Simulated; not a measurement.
## Cu_i (void) in ZnS (F-43m), charge +1

Aim: the structure, spin and electronic states of Cu_i (void) in ZnS (F-43m) with charge +1. The model is a cell of 54 host atoms with 1 Cu put in.

Method: plane-wave PAW DFT, r2SCAN; relaxation and single points of a defect supercell at fixed charge in a uniform background.

### Step 1. Starting point

The cell holds 55 atoms: 27 Zn, 27 S and 1 Cu. Cell: a = 11.435 Å, b = 11.435 Å, c = 11.435 Å, α = 60.0°, β = 60.0°, γ = 60.0°. It derives from ZnS (space group F-43m). Nearest the centre at fractional (0.083, 0.750, 0.750): Cu55 at 0.00 Å, Zn17 at 2.33 Å, Zn13 at 2.33 Å, Zn5 at 2.33 Å, Zn35 at 2.33 Å, S52 at 2.70 Å, S48 at 2.70 Å, S54 at 2.70 Å. The cell carries charge +1.

Known beforehand: the electronic dielectric constant, 6.09, and the static one, 9.21, computed on the host (DFPT, PBEsol, on the r2SCAN cell), and a cell off the functional's own equilibrium shifts the ionic part.

The cell's shortest repeat is 11.4 Å.

### Step 2. Relaxing the atoms, r2SCAN

Random displacements of about 0.05 Å break the site symmetry at the start, so that the relaxation can reach a distorted minimum if there is one. Forces are taken at one point at (¼, ¼, ¼). The cell holds 1 electron fewer than the neutral one, with a uniform background that keeps it neutral on the whole.

File qp1.relax/input.yaml:

```yaml
crystal:
  lattice:
    - [0.0, 8.08548368, 8.08548368]
    - [8.08548368, 0.0, 8.08548368]
    - [8.08548368, 8.08548368, 0.0]
  atoms:
    - { symbol: Zn, position: [0.0, 0.0, 0.0] }
    - { symbol: S, position: [0.25, 0.25, 0.25] }
    - { symbol: Zn, position: [0.0, 0.0, 0.33333333] }
    - { symbol: S, position: [0.25, 0.25, 0.58333333] }
    - { symbol: Zn, position: [0.0, 0.0, 0.66666667] }
    - { symbol: S, position: [0.25, 0.25, 0.91666667] }
    - { symbol: Zn, position: [0.0, 0.33333333, 0.0] }
    - { symbol: S, position: [0.25, 0.58333333, 0.25] }
    - { symbol: Zn, position: [0.0, 0.33333333, 0.33333333] }
    - { symbol: S, position: [0.25, 0.58333333, 0.58333333] }
    - { symbol: Zn, position: [0.0, 0.33333333, 0.66666667] }
    - { symbol: S, position: [0.25, 0.58333333, 0.91666667] }
    - { symbol: Zn, position: [0.0, 0.66666667, 0.0] }
    - { symbol: S, position: [0.25, 0.91666667, 0.25] }
    - { symbol: Zn, position: [0.0, 0.66666667, 0.33333333] }
    - { symbol: S, position: [0.25, 0.91666667, 0.58333333] }
    - { symbol: Zn, position: [0.0, 0.66666667, 0.66666667] }
    - { symbol: S, position: [0.25, 0.91666667, 0.91666667] }
    - { symbol: Zn, position: [0.33333333, 0.0, 0.0] }
    - { symbol: S, position: [0.58333333, 0.25, 0.25] }
    - { symbol: Zn, position: [0.33333333, 0.0, 0.33333333] }
    - { symbol: S, position: [0.58333333, 0.25, 0.58333333] }
    - { symbol: Zn, position: [0.33333333, 0.0, 0.66666667] }
    - { symbol: S, position: [0.58333333, 0.25, 0.91666667] }
    - { symbol: Zn, position: [0.33333333, 0.33333333, 0.0] }
    - { symbol: S, position: [0.58333333, 0.58333333, 0.25] }
    - { symbol: Zn, position: [0.33333333, 0.33333333, 0.33333333] }
    - { symbol: S, position: [0.58333333, 0.58333333, 0.58333333] }
    - { symbol: Zn, position: [0.33333333, 0.33333333, 0.66666667] }
    - { symbol: S, position: [0.58333333, 0.58333333, 0.91666667] }
    - { symbol: Zn, position: [0.33333333, 0.66666667, 0.0] }
    - { symbol: S, position: [0.58333333, 0.91666667, 0.25] }
    - { symbol: Zn, position: [0.33333333, 0.66666667, 0.33333333] }
    - { symbol: S, position: [0.58333333, 0.91666667, 0.58333333] }
    - { symbol: Zn, position: [0.33333333, 0.66666667, 0.66666667] }
    - { symbol: S, position: [0.58333333, 0.91666667, 0.91666667] }
    - { symbol: Zn, position: [0.66666667, 0.0, 0.0] }
    - { symbol: S, position: [0.91666667, 0.25, 0.25] }
    - { symbol: Zn, position: [0.66666667, 0.0, 0.33333333] }
    - { symbol: S, position: [0.91666667, 0.25, 0.58333333] }
    - { symbol: Zn, position: [0.66666667, 0.0, 0.66666667] }
    - { symbol: S, position: [0.91666667, 0.25, 0.91666667] }
    - { symbol: Zn, position: [0.66666667, 0.33333333, 0.0] }
    - { symbol: S, position: [0.91666667, 0.58333333, 0.25] }
    - { symbol: Zn, position: [0.66666667, 0.33333333, 0.33333333] }
    - { symbol: S, position: [0.91666667, 0.58333333, 0.58333333] }
    - { symbol: Zn, position: [0.66666667, 0.33333333, 0.66666667] }
    - { symbol: S, position: [0.91666667, 0.58333333, 0.91666667] }
    - { symbol: Zn, position: [0.66666667, 0.66666667, 0.0] }
    - { symbol: S, position: [0.91666667, 0.91666667, 0.25] }
    - { symbol: Zn, position: [0.66666667, 0.66666667, 0.33333333] }
    - { symbol: S, position: [0.91666667, 0.91666667, 0.58333333] }
    - { symbol: Zn, position: [0.66666667, 0.66666667, 0.66666667] }
    - { symbol: S, position: [0.91666667, 0.91666667, 0.91666667] }
    - { symbol: Cu, position: [0.083333, 0.75, 0.75] }
  host:
    repeats: [3, 3, 3]
    atoms:
      - { symbol: Zn, position: [0.0, 0.0, 0.0] }
      - { symbol: S, position: [0.75, 0.75, 0.75] }
total_charge: 1
basis:
  ecutwfc: 500
  xc_grid: 2
hamiltonian:
  xc: r2scan
  pseudopotentials: { kind: paw, paw: { folder: soft_1 } }
kpoints:
  mp_grid: { grid: [1, 1, 1], shift: [0.25, 0.25, 0.25] }
scf:
  occupations: { method: fixed }
  max_iter: 60
output:
  forces: true
  charged_corrections:
    epsilon: 6.09
    static_epsilon: 9.21
    defect_position: [0.083333, 0.75, 0.75]
relax:
  f_tol: 0.02
  max_steps: 80
  random_displacement: { amplitude: 0.05, seed: 9428 }
checkpoint:
  write: "../qp1.relax.run"
  compress: false
  write_wavefunctions: true
  write_every: 100000
```

On the command line:

```sh
> dft run input.yaml --threads 4 --pin off --max-ram 15073MiB --backend cpu --events-out ev --progress --plain --runs-dir out
```

Numbers of over 12 decimals in the logs are rounded to 6 here.

Log:

```text
[... repeated set-up lines and file paths are left out, and long positions are rounded to six places ...]
Engine: dft, aarch64-unknown-linux-gnu
Pseudopotentials: kind: paw
Pseudopotential: Zn, paw, valence charge 12, recommended cutoff 500 eV (meta_gga), soft_1/Zn.paw
Pseudopotential: S, paw, valence charge 6, recommended cutoff 500 eV (meta_gga), soft_1/S.paw
Pseudopotential: Cu, paw, valence charge 19, recommended cutoff 500 eV (meta_gga), soft_1/Cu.paw
Functional definition: r2SCAN
  parameter k0 = 0.174
  parameter k1 = 0.065
  parameter a1 = 4.9479
  exchange = r2scan_x(k0 = k0, k1 = k1, a1 = a1)
  correlation = r2scan_c
Crystal: 55 atoms, lattice volume = 1057.178 Å³
Basis set: ecut = 500 eV, 26813 PW (Γ), exchange–correlation on 180×180×180 points (8 copies of the dense FFT grid, shifted against one another)
Bands: 307, of which v1, the nominal top of the filled ones, is band 252 counted from 1 (251 counted from 0)
Symmetry: 1 space group operations
k-points: 1
Non-local potential: Zn, projectors of the file, l = 0: 2, l = 1: 2, l = 2: 3, l = 3: 1
Non-local potential: S, projectors of the file, l = 0: 2, l = 1: 2, l = 2: 1
Non-local potential: Cu, projectors of the file, l = 0: 3, l = 1: 2, l = 2: 3, l = 3: 1
PAW form: soft (Blöchl's): semilocal exchange-correlation on the pseudo side does not see the compensation charge
PAW frozen core: Zn, regenerated for the run's functional (the file was generated under x = pbe(κ = 0.804, μ = 0.219515), c = pbe(β = 0.066725))
PAW frozen core: S, regenerated for the run's functional (the file was generated under x = pbe(κ = 0.804, μ = 0.219515), c = pbe(β = 0.066725))
PAW frozen core: Cu, regenerated for the run's functional (the file was generated under x = pbe(κ = 0.804, μ = 0.219515), c = pbe(β = 0.066725))
PAW one-centre angular grid: Zn, 590 points (default); XC on 160 Gauss nodes
PAW one-centre angular grid: S, 302 points (default); XC on 160 Gauss nodes
PAW one-centre angular grid: Cu, 590 points (default); XC on 160 Gauss nodes
Initial density: superposition of atomic densities (chi_scale 0.1, normalization cell, long waves kept (reshape's long-wave potential 0.07 eV rms))
Initial wavefunctions: pseudopotential atomic-orbital guess
Functional: x = r2scan, c = r2scan; τ floored in thin density (d = 2e-4 eV/Å³)
SCF iter   1: F=—  HF=-120938.800323 eV  |F-HF|=—  |Δ(HF+E_count)|=         —  Δρ=6.06e-2  dr2=2.10e1  dr2_τ=4.08e-1  ethr=3.10e-3  ⟨swp⟩=5.0  Hψ=1125  notcnv=0  defer=50
preconditioner: auto → Resta (q_TF=auto, 2.411 Å⁻¹)  ε∞=5.5  [insulator: Δε(μ)=2.629 eV  Ē_g=12.003 eV  n_scr=258 (ndim 8)  ℏωp=25.4 eV  f_vac=0.000  ε∞_Penn≈5.5]
SCF iter   2: F=—  HF=-120935.743552 eV  |F-HF|=—  |Δ(HF+E_count)|=    3.06e0  Δρ=1.90e-2  dr2=3.23e0  dr2_τ=5.34e-2  ethr=3.10e-3  ⟨swp⟩=2.0  Hψ=563  notcnv=0  defer=49
SCF iter   3: F=—  HF=-120935.773087 eV  |F-HF|=—  |Δ(HF+E_count)|=   2.95e-2  Δρ=1.40e-2  dr2=1.50e0  dr2_τ=1.54e-2  ethr=6.40e-4  ⟨swp⟩=2.0  Hψ=589  notcnv=0  defer=53
SCF iter   4: F=—  HF=-120935.818478 eV  |F-HF|=—  |Δ(HF+E_count)|=   4.54e-2  Δρ=7.16e-3  dr2=3.31e-1  dr2_τ=5.80e-3  ethr=2.98e-4  ⟨swp⟩=3.0  Hψ=514  notcnv=0  defer=53
SCF iter   5: F=—  HF=-120935.800225 eV  |F-HF|=—  |Δ(HF+E_count)|=   1.83e-2  Δρ=4.41e-3  dr2=1.26e-1  dr2_τ=2.02e-3  ethr=6.57e-5  ⟨swp⟩=3.0  Hψ=636  notcnv=0  defer=53
SCF iter   6: F=—  HF=-120935.789376 eV  |F-HF|=—  |Δ(HF+E_count)|=   1.08e-2  Δρ=1.28e-3  dr2=1.34e-2  dr2_τ=1.85e-4  ethr=2.51e-5  ⟨swp⟩=2.0  Hψ=512  notcnv=0  defer=53
SCF iter   7: F=—  HF=-120935.788818 eV  |F-HF|=—  |Δ(HF+E_count)|=   5.57e-4  Δρ=4.03e-4  dr2=1.52e-3  dr2_τ=1.50e-5  ethr=2.66e-6  ⟨swp⟩=2.0  Hψ=512  notcnv=0  defer=53
SCF iter   8: F=—  HF=-120935.789664 eV  |F-HF|=—  |Δ(HF+E_count)|=   8.45e-4  Δρ=2.17e-4  dr2=3.45e-4  dr2_τ=4.41e-6  ethr=3.01e-7  ⟨swp⟩=2.0  Hψ=590  notcnv=0  defer=53
SCF iter   9: F=—  HF=-120935.789613 eV  |F-HF|=—  |Δ(HF+E_count)|=   5.09e-5  Δρ=4.45e-5  dr2=1.33e-5  dr2_τ=2.23e-7  ethr=6.84e-8  ⟨swp⟩=2.0  Hψ=475  notcnv=0  defer=53
SCF iter  10: F=-120935.789622 eV  HF=-120935.789623 eV  |F-HF|=9.94e-7  |Δ(HF+E_count)|=   1.06e-5  Δρ=1.93e-5  dr2=1.94e-6  dr2_τ=3.50e-8  ethr=1.98e-9  ⟨swp⟩=5.0  Hψ=1210  notcnv=0
SCF 1 converged in 10 iterations: F = -120935.789622 eV  dr2 = 1.94e-6
  greatest PAW one-centre occupation: 1.002 electrons in one spin orbital (limit 2), on the Cu atom at site 54 (counted from 0), in its partial waves of l = 0
relax step   1: F+E_penalty+E_count = -120935.78962224 eV  Δ(F+E_penalty+E_count) = +0.000e0 eV  max|allowed force component| = 1.609e0 eV/Å  Δτ_max = 0.0000 Å  (10 SCF iters, dr2 threshold 1.00e-5 eV, accepted)
[... the SCF cycles and remarks between the steps are left out from here to the last step ...]
relax step   2: F+E_penalty+E_count = -120936.60868485 eV  Δ(F+E_penalty+E_count) = -8.191e-1 eV  max|allowed force component| = 9.161e-1 eV/Å  Δτ_max = 0.0835 Å  (7 SCF iters, dr2 threshold 1.00e-4 eV, accepted)
relax step   3: F+E_penalty+E_count = -120936.97218307 eV  Δ(F+E_penalty+E_count) = -3.635e-1 eV  max|allowed force component| = 8.741e-2 eV/Å  Δτ_max = 0.1137 Å  (7 SCF iters, dr2 threshold 5.25e-5 eV, accepted)
relax step   4: F+E_penalty+E_count = -120936.97511240 eV  Δ(F+E_penalty+E_count) = -2.929e-3 eV  max|allowed force component| = 1.698e-2 eV/Å  Δτ_max = 0.0120 Å  (7 SCF iters, dr2 threshold 4.78e-7 eV, accepted)
relax step   5: F+E_penalty+E_count = -120936.97511242 eV  Δ(F+E_penalty+E_count) = -2.334e-8 eV  max|allowed force component| = 1.698e-2 eV/Å  Δτ_max = 0.0000 Å  (2 SCF iters, accepted)
relax step   6: F+E_penalty+E_count = -120936.97551582 eV  Δ(F+E_penalty+E_count) = -4.034e-4 eV  max|allowed force component| = 2.582e-2 eV/Å  Δτ_max = 0.0048 Å  (7 SCF iters, accepted)
relax step   7: F+E_penalty+E_count = -120936.97589441 eV  Δ(F+E_penalty+E_count) = -3.786e-4 eV  max|allowed force component| = 3.062e-2 eV/Å  Δτ_max = 0.0081 Å  (6 SCF iters, dr2 threshold 6.66e-7 eV, accepted)
relax step   8: F+E_penalty+E_count = -120936.98590299 eV  Δ(F+E_penalty+E_count) = -1.001e-2 eV  max|allowed force component| = 1.177e-1 eV/Å  Δτ_max = 0.1951 Å  (8 SCF iters, dr2 threshold 9.37e-7 eV, accepted)
relax step   9: F+E_penalty+E_count = -120936.99651923 eV  Δ(F+E_penalty+E_count) = -1.062e-2 eV  max|allowed force component| = 2.805e-1 eV/Å  Δτ_max = 0.1925 Å  (7 SCF iters, dr2 threshold 1.38e-5 eV, accepted)
relax step  10: F+E_penalty+E_count = -120937.05822205 eV  Δ(F+E_penalty+E_count) = -6.170e-2 eV  max|allowed force component| = 3.925e-1 eV/Å  Δτ_max = 0.2000 Å  (7 SCF iters, dr2 threshold 7.87e-5 eV, accepted)
[...]
relax step  15: F+E_penalty+E_count = -120937.37431069 eV  Δ(F+E_penalty+E_count) = -4.237e-2 eV  max|allowed force component| = 7.484e-2 eV/Å  Δτ_max = 0.1911 Å  (8 SCF iters, dr2 threshold 1.60e-6 eV, accepted)
relax step  16: F+E_penalty+E_count = -120937.39987971 eV  Δ(F+E_penalty+E_count) = -2.557e-2 eV  max|allowed force component| = 6.217e-2 eV/Å  Δτ_max = 0.2000 Å  (8 SCF iters, dr2 threshold 2.50e-6 eV, accepted)
relax step  17: F+E_penalty+E_count = -120937.42288162 eV  Δ(F+E_penalty+E_count) = -2.300e-2 eV  max|allowed force component| = 1.193e-1 eV/Å  Δτ_max = 0.1968 Å  (8 SCF iters, dr2 threshold 2.01e-6 eV, accepted)
relax step  18: F+E_penalty+E_count = -120937.44998996 eV  Δ(F+E_penalty+E_count) = -2.711e-2 eV  max|allowed force component| = 7.151e-2 eV/Å  Δτ_max = 0.2000 Å  (7 SCF iters, dr2 threshold 9.82e-6 eV, accepted)
relax step  19: F+E_penalty+E_count = -120937.45270137 eV  Δ(F+E_penalty+E_count) = -2.711e-3 eV  max|allowed force component| = 1.060e-1 eV/Å  Δτ_max = 0.1974 Å  (8 SCF iters, dr2 threshold 1.84e-6 eV, accepted)
relax step  20: F+E_penalty+E_count = -120937.45787306 eV  Δ(F+E_penalty+E_count) = -5.172e-3 eV  max|allowed force component| = 2.360e-2 eV/Å  Δτ_max = 0.0493 Å  (6 SCF iters, dr2 threshold 4.04e-6 eV, accepted)
relax step  21: F+E_penalty+E_count = -120937.45893360 eV  Δ(F+E_penalty+E_count) = -1.061e-3 eV  max|allowed force component| = 2.356e-2 eV/Å  Δτ_max = 0.0199 Å  (8 SCF iters, accepted)
SCF iter   1: F=—  HF=-120937.457743 eV  |F-HF|=—  |Δ(HF+E_count)|=         —  Δρ=1.82e-4  dr2=2.30e-4  dr2_τ=1.15e-3  ethr=5.89e-7  ⟨swp⟩=5.0  Hψ=783  notcnv=0  defer=53
SCF iter   2: F=—  HF=-120937.458537 eV  |F-HF|=—  |Δ(HF+E_count)|=   7.94e-4  Δρ=9.82e-5  dr2=5.45e-5  dr2_τ=2.03e-6  ethr=4.56e-8  ⟨swp⟩=3.0  Hψ=592  notcnv=0  defer=53
SCF iter   3: F=—  HF=-120937.459230 eV  |F-HF|=—  |Δ(HF+E_count)|=   6.93e-4  Δρ=7.34e-5  dr2=3.23e-5  dr2_τ=6.88e-7  ethr=1.08e-8  ⟨swp⟩=2.0  Hψ=508  notcnv=0  defer=51
SCF iter   4: F=—  HF=-120937.459228 eV  |F-HF|=—  |Δ(HF+E_count)|=   1.76e-6  Δρ=3.28e-5  dr2=7.91e-6  dr2_τ=2.41e-7  ethr=6.42e-9  ⟨swp⟩=2.0  Hψ=508  notcnv=0  defer=51
SCF iter   5: F=—  HF=-120937.459228 eV  |F-HF|=—  |Δ(HF+E_count)|=   9.44e-8  Δρ=9.58e-6  dr2=1.05e-6  dr2_τ=8.83e-9  ethr=1.57e-9  ⟨swp⟩=2.0  Hψ=508  notcnv=0  defer=51
SCF iter   6: F=—  HF=-120937.459229 eV  |F-HF|=—  |Δ(HF+E_count)|=   1.00e-7  Δρ=5.04e-6  dr2=2.09e-7  dr2_τ=3.19e-9  ethr=2.08e-10  ⟨swp⟩=2.0  Hψ=477  notcnv=0  defer=51
SCF iter   7: F=-120937.459228 eV  HF=-120937.459228 eV  |F-HF|=4.10e-9  |Δ(HF+E_count)|=   5.53e-8  Δρ=1.59e-6  dr2=3.49e-8  dr2_τ=3.22e-10  ethr=1.98e-11  ⟨swp⟩=5.0  Hψ=1222  notcnv=0
SCF 22 converged in 7 iterations: F = -120937.459228 eV  dr2 = 3.49e-8
relax step  22: F+E_penalty+E_count = -120937.45922849 eV  Δ(F+E_penalty+E_count) = -2.949e-4 eV  max|allowed force component| = 1.197e-2 eV/Å  Δτ_max = 0.0053 Å  (7 SCF iters, accepted)
NSCF: frozen V_eff on 1 k-points
the band table was solved once a step of the walk had ended and its energy, with any forces and stress, was formed, with the checks that follow a solve (1330 applications of the Hamiltonian). They found nothing against the state; [...]
iter 1 solved again at ethr=6.91e-12 eV; its pass at ethr=3.10e-3 eV (dr2=3.49e-8 eV) is discarded
SCF iter   1: F=—  HF=-120937.459228 eV  |F-HF|=—  |Δ(HF+E_count)|=         —  Δρ=1.59e-6  dr2=3.49e-8  dr2_τ=3.22e-10  ethr=6.91e-12  ⟨swp⟩=1.0  Hψ=856  notcnv=0
SCF iter   2: F=-120937.459228 eV  HF=-120937.459228 eV  |F-HF|=1.41e-9  |Δ(HF+E_count)|=   2.76e-9  Δρ=9.47e-7  dr2=1.55e-8  dr2_τ=1.10e-10  ethr=6.91e-12  ⟨swp⟩=3.0  Hψ=815  notcnv=0
SCF 23 converged in 2 iterations: F = -120937.459228 eV  dr2 = 1.55e-8
NSCF: frozen V_eff on 1 k-points
the band table was solved once a step of the walk had ended and its energy, with any forces and stress, was formed, with the checks that follow a solve (931 applications of the Hamiltonian). They found nothing against the state; [...]
SCF converged after 2 iterations
Free energy (F): -120937.459228 eV
Harris-Foulkes:  -120937.459228 eV  (|F-HF|=1.41e-9)
Internal energy: -120937.459228 eV  (E = F + TS)
E sigma→0 (E₀):  -120937.459228 eV
Fermi energy:    5.897607 eV
--- Per-component energies (eV) ---
  E_band       = -499.831511
  E_kinetic    = 7061.615117
  E_local      = -68552.730587  (includes V_loc(G=0)·N_el)
  E_nonlocal   = 24149.435422
  E_hartree    = 26690.342246
  E_xc         = -4212.529110
  E_vxc        = -3873.590203  (∫ρ·V_xc dr)
  E_paw        = -70240.403828  (= ΣΔE_a)
  E_vpaw       = -12853.831055  (= ΣTr[D̂ρ^β])
  E_aug_tail   = 0.002320  (compensation charges beyond the density's cutoff)
  E_vtau       = 188.578183  (kinetic-family band-sum trace: ∫τ·v_τ [+ j·A + Jᵃ·Aᵃ] dr)
  E_ewald      = -35824.995346
  E_core_change = -8.195463  (= ΣΔE_core)
  E_smearing   = -0.000000  (= −TS)
  E_closure    = -0.000000  (closes the sum)
  E_deformation_potential = 12.164448  (in the stress; not in F)
  Σ components = -120937.459228   (vs F -120937.459228, Δ=0.00e0)
--- Forces (eV/Å), atoms counted from 1 ---
  atom   1  Zn     0.00039748    -0.00071084    -0.00139776
  atom   2  S      0.00172686    -0.00329516     0.00233476
  [... 2 atoms left out ...]
  atom   5  Zn     0.00243332    -0.00108792    -0.00053551
  [... 4 atoms left out ...]
  atom  10  S     -0.01197480     0.00884494    -0.00832707
  [... 2 atoms left out ...]
  atom  13  Zn    -0.00133847    -0.00067301    -0.00216994
  [... 2 atoms left out ...]
  atom  16  S      0.00724557     0.00709522     0.00657063
  atom  17  Zn    -0.00197804    -0.00181981    -0.00648851
  [... 17 atoms left out ...]
  atom  35  Zn    -0.00135182     0.00332718    -0.00022829
  [... 12 atoms left out ...]
  atom  48  S      0.00045747     0.00065182    -0.00138483
  [... 3 atoms left out ...]
  atom  52  S      0.00866053    -0.01029075    -0.00722433
  [... 1 atom left out ...]
  atom  54  S     -0.00065331     0.00153619     0.00055758
  atom  55  Cu    -0.00203569    -0.00269543     0.00204332
  max |Σ_I F_I| component: 2.21e-3 eV/Å
--- Charged-cell corrections in eV (Makov–Payne, q = +1.000 e, ε = 9.210) ---
  F (periodic)     = -120937.459228  (uncorrected; the corrections below are reported, never added to it)
  E_corr1          = +0.221642  (monopole, q²α_M/2εL)
  F Makov-Payne    = -120937.237586  (F + E_corr1; no measured alignment; for a localised charge, not one spread in a band: unchecked)
  no potential alignment in this run, which stands beside a crystal: run the host's input off dft write-host-input, and read the two finished runs by dft place-levels (neither reads a slab, a wire or a sheet, whose cell leaves a vacuum)
--- Band table (eV) ---
  k-point 0: bands = ["-109.1106", "-64.9934", "-64.9710", "-64.9705", [... 299 left out ...] "13.0427", "13.0907", "13.0912", "13.1701"]
--- Relaxed structure (22 steps of the walk, 22 accepted, 0 SCFs on fresh bases) ---
  F+E_penalty+E_count = -120937.45922849 eV   max|allowed force component| = 1.197e-2 eV/Å
  atoms:
    - { symbol: Zn, position: [-0.002118, -0.001263, 0.004399] }
    - { symbol: S, position: [0.248415, 0.249273, 0.254524] }
    [... 2 atoms left out ...]
    - { symbol: Zn, position: [-0.006938, 0.003008, 0.676748] }
    [... 4 atoms left out ...]
    - { symbol: S, position: [0.249277, 0.579656, 0.588517] }
    [... 2 atoms left out ...]
    - { symbol: Zn, position: [-0.001500, 0.663911, 0.005254] }
    [... 2 atoms left out ...]
    - { symbol: S, position: [0.250178, 0.915577, 0.589348] }
    - { symbol: Zn, position: [-0.006784, 0.658620, 0.676604] }
    [... 17 atoms left out ...]
    - { symbol: Zn, position: [0.337607, 0.658472, 0.676747] }
    [... 12 atoms left out ...]
    - { symbol: S, position: [0.915244, 0.580636, 0.923039] }
    [... 3 atoms left out ...]
    - { symbol: S, position: [0.914250, 0.914675, 0.588505] }
    [... 1 atom left out ...]
    - { symbol: S, position: [0.915305, 0.913819, 0.923094] }
    - { symbol: Cu, position: [0.166913, 0.832289, 0.506389] }
```

The job ended after 10 min (4 threads of Arm Neoverse V1, shared host; peak memory 3 GiB).

Step by step:

```csv
step,energy less that of the first step (eV),largest force component (eV/Å)
1,0.0000,1.6093
2,-0.8191,0.9161
3,-1.1826,0.0874
4,-1.1855,0.0170
5,-1.1855,0.0170
6,-1.1859,0.0258
7,-1.1863,0.0306
8,-1.1963,0.1177
9,-1.2069,0.2805
10,-1.2686,0.3925
11,-1.2906,0.4560
12,-1.3795,0.4029
13,-1.4801,0.1554
14,-1.5423,0.1038
15,-1.5847,0.0748
16,-1.6103,0.0622
17,-1.6333,0.1193
18,-1.6604,0.0715
19,-1.6631,0.1060
20,-1.6683,0.0236
21,-1.6693,0.0236
22,-1.6696,0.0120
```

The atoms that moved most (Å, from the sites as typed, ahead of the random displacement, the mean shift of all atoms taken out):

```csv
atom,dx,dy,dz,length
Cu55,-1.300,-1.300,1.344,2.277
Zn17,0.020,0.020,-0.117,0.120
Zn5,0.110,0.020,-0.029,0.116
Zn35,0.020,0.110,-0.029,0.116
Zn23,0.070,0.070,0.021,0.101
Zn29,-0.019,0.067,-0.069,0.098
Zn41,0.067,-0.019,-0.069,0.098
Zn3,0.020,-0.068,-0.029,0.076
```

The largest force component ends at 0.0120 eV/Å, within the tolerance of 0.02 eV/Å. The energy fell by 1.67 eV, counted from the randomly displaced start.

Neighbours of Cu55 at the end:

```csv
atom,distance (Å)
S16,2.330
S10,2.359
S52,2.359
S14,2.362
Zn35,2.758
Zn5,2.758
Zn21,2.760
Zn17,2.809
Zn33,2.811
Zn3,2.811
```

(Continued in part 2 of 2.)

[Logs are printed without paths, hosts, clocks, repeated set-up lines and the standing remarks that a program may print on its own settings, such as how far it seeks lower states.]

[Hosts, paths, dates, database ids (printed as entryN), source tags and the programs' standing remarks are cut or masked in the printed files.]

[A defect's name tells the site on which it was built; relaxed atoms can leave that site.]

[For some hosts the program warned that the k-mesh of the response run may be too coarse for force constants and the static dielectric constant; such warnings are not shown here.]
